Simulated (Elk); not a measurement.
# Fixed-spin-moment curve of MnCl2 (Scacchite), part 2 of 2

Aim: the energy of MnCl2 (Scacchite) as a function of its total spin moment.

Elk 11.2.3 (patched build); PBE; all-electron APW+lo, Dirac cores, scalar-relativistic bands.

So far, magnetization (μB): step 2 (unconstrained state) 5.00; step 3 (moment fixed at 4.5 μB) 4.50.

The database entry behind the starting cell has ideal inner coordinates that were not refined, so it need not match the best structure at ambient conditions.

## Step 4: Moment fixed at 5.625 μB

elk.in

```
tasks
  1

xctype
  20

rgkmax
  7.0

nempty
  14

swidth
  0.003

reducebf
  0.6

epsengy
  1e-05

maxscl
  120

lmaxi
  3

spinpol
  .true.

fsmtype
  1

momfix
  0.000000 0.000000 5.625000

taufsm
  0.005

sppath
  './'

avec
  3.48276524769 2.01077545324 11.00450513234
  -3.48276524769 2.01077545324 11.00450513234
  0.00000000000 -4.02155090649 11.00450513234

atoms
  2
  'Mn.in'
  1
  0.0000000000 0.0000000000 0.0000000000   0.000000 0.000000 -0.000450
  'Cl.in'
  2
  0.2500000000 0.2500000000 0.2500000000   0.000000 0.000000 0.000000
  0.7500000000 0.7500000000 0.7500000000   0.000000 0.000000 0.000000

ngridk
  6 6 6
```

On the command line:

```bash
$ OMP_NUM_THREADS=4 elk
```

Numbers of over 12 decimals in the logs are rounded to 6 here.

The log of the run:

```text
┌─────────────────────────┐
│ Elk code version 11.2.3 │
└─────────────────────────┘

All units are atomic (Hartree, Bohr, etc.)

┌──────────────────────────────────────────┐
│ Ground-state run resuming from STATE.OUT │
└──────────────────────────────────────────┘

Lattice vectors :
   3.482765248       2.010775453       11.00450513
  -3.482765248       2.010775453       11.00450513
   0.000000000      -4.021550906       11.00450513

Species : 1 (Mn)
 muffin-tin radius :    2.400000000
[...]
total calculated charge     :    58.99901927
 total charge                :    59.00000000
 error                       :   0.9807268589E-03

Moments :
 interstitial                :   0.4662642478
 muffin-tins
  species : 1 (Mn)
   atom 1                    :    4.610595837
  species : 2 (Cl)
   atom 1                    :   0.2740687425
   atom 2                    :   0.2740687425
 total in muffin-tins        :    5.158733322
 total moment                :    5.624997569

FSM global effective field   :  -0.1233418866

┌──────────────────────────────┐
│ Self-consistent loop stopped │
└──────────────────────────────┘

Wrote STATE.OUT

[key lines of the parts left out:]
total energy                :     -2081.6963935896
```

It took 3 min on 4 threads of Arm Neoverse V2, shared host; peak memory 0.23 GiB.

Numbers from this step:

```yaml
magnetization: 5.625 μB
```

It lies 1950 meV a cell above the free run.

## Step 5: Moment fixed at 6.75 μB

Edit elk.in of step 4 so:

```diff
@@ -34,3 +34,3 @@
 momfix
-  0.000000 0.000000 5.625000
+  0.000000 0.000000 6.750000
```

On the command line:

```bash
$ OMP_NUM_THREADS=4 elk
```

The log of the run:

```text
┌─────────────────────────┐
│ Elk code version 11.2.3 │
└─────────────────────────┘

All units are atomic (Hartree, Bohr, etc.)

┌──────────────────────────────────────────┐
│ Ground-state run resuming from STATE.OUT │
└──────────────────────────────────────────┘

Lattice vectors :
   3.482765248       2.010775453       11.00450513
  -3.482765248       2.010775453       11.00450513
   0.000000000      -4.021550906       11.00450513

Species : 1 (Mn)
 muffin-tin radius :    2.400000000
[...]
total calculated charge     :    58.99904816
 total charge                :    59.00000000
 error                       :   0.9518352419E-03

Moments :
 interstitial                :   0.7930009275
 muffin-tins
  species : 1 (Mn)
   atom 1                    :    4.828296460
  species : 2 (Cl)
   atom 1                    :   0.5643605820
   atom 2                    :   0.5643605820
 total in muffin-tins        :    5.957017624
 total moment                :    6.750018551

FSM global effective field   :  -0.1350295750

┌──────────────────────────────┐
│ Self-consistent loop stopped │
└──────────────────────────────┘

Wrote STATE.OUT

[key lines of the parts left out:]
total energy                :     -2081.5505047173
```

Run time: 2 min. Hardware: 4 threads; peak memory 0.21 GiB.

This step gave:

```
magnetization : 6.750 μB
```

It lies 5920 meV a cell above the free run.

## Step 6: Moment fixed at 3.375 μB

Edit elk.in of step 5 so:

```diff
@@ -34,3 +34,3 @@
 momfix
-  0.000000 0.000000 6.750000
+  0.000000 0.000000 3.375000
```

On the command line:

```bash
$ OMP_NUM_THREADS=4 elk
```

The log of the run:

```text
Warning(gndstate): failed to reach self-consistency after 120 loops

--- INFO.OUT ---
┌─────────────────────────┐
│ Elk code version 11.2.3 │
└─────────────────────────┘

All units are atomic (Hartree, Bohr, etc.)

┌──────────────────────────────────────────┐
│ Ground-state run resuming from STATE.OUT │
└──────────────────────────────────────────┘

Lattice vectors :
   3.482765248       2.010775453       11.00450513
  -3.482765248       2.010775453       11.00450513
   0.000000000      -4.021550906       11.00450513

Species : 1 (Mn)
[...]
total calculated charge     :    58.99909856
 total charge                :    59.00000000
[...]
Moments :
 interstitial                :   0.1394661793
 muffin-tins
  species : 1 (Mn)
   atom 1                    :    3.333889699
  species : 2 (Cl)
   atom 1                    :  -0.1087612308E-02
   atom 2                    :  -0.1087612308E-02
 total in muffin-tins        :    3.331714475
 total moment                :    3.471180654

FSM global effective field   :   0.2702195234E-01

┌──────────────────────────────┐
│ Self-consistent loop stopped │
└──────────────────────────────┘

Wrote STATE.OUT

[key lines of the parts left out:]
total energy                :     -2081.7238453713
```

Wall time 6 min (4 threads); peak memory 0.24 GiB.

The run stopped without converging, so none of its numbers is a property of the system.

A smaller mixing step or another start is the usual next try.

After 120 loops the RMS change of the potential stands at 5e-04 Ha, and it does not fall steadily.

## Step 7: E(M)

In all 7 moments were held (0, 1.125, 2.25, 3.375, 4.5, 5.625, 6.75 μB), each run going on from a saved state. The curve holds those that converged and the free run; sizes are given without sign.

Table of energy over the lowest by total spin moment:

```
total spin moment (μB a cell)  energy over the lowest (meV a cell)
                        4.500                                  406
                        5.000                                    0
                        5.625                                 1950
                        6.750                                 5920
```

## Step 8: Summary of results

```yaml
moment_of_the_free_run: 5.00 μB a cell
moment_of_the_lowest_point: 5.00 μB a cell
```

What this shows: The curve is lowest at 5.00 μB a cell and has risen by 5920 meV at 6.75 μB. 4 of 7 held runs did not converge (3.375, 2.25, 1.125, 0 μB), so the curve is unknown there and other minima can't be ruled out. The field's energy is not in the curve. With a GGA and lmaxo under 10 this build's totals carry angular errors that reach some ten meV an atom in oxides, so smaller differences are in doubt.

[Logs and program files are shortened in this print: banners, set-up blocks, solver, clock and traceback lines can be left out without a mark of their own.]

[Logs are printed without paths, hosts, clocks, repeated set-up lines and the standing remarks that a program may print on its own settings, such as how far it seeks lower states.]

[Hosts, paths, dates, database ids (printed as entryN), source tags and the programs' standing remarks are cut or masked in the printed files.]

[Where a cell is said to come from a database of computed structures, the database is the Materials Project.]
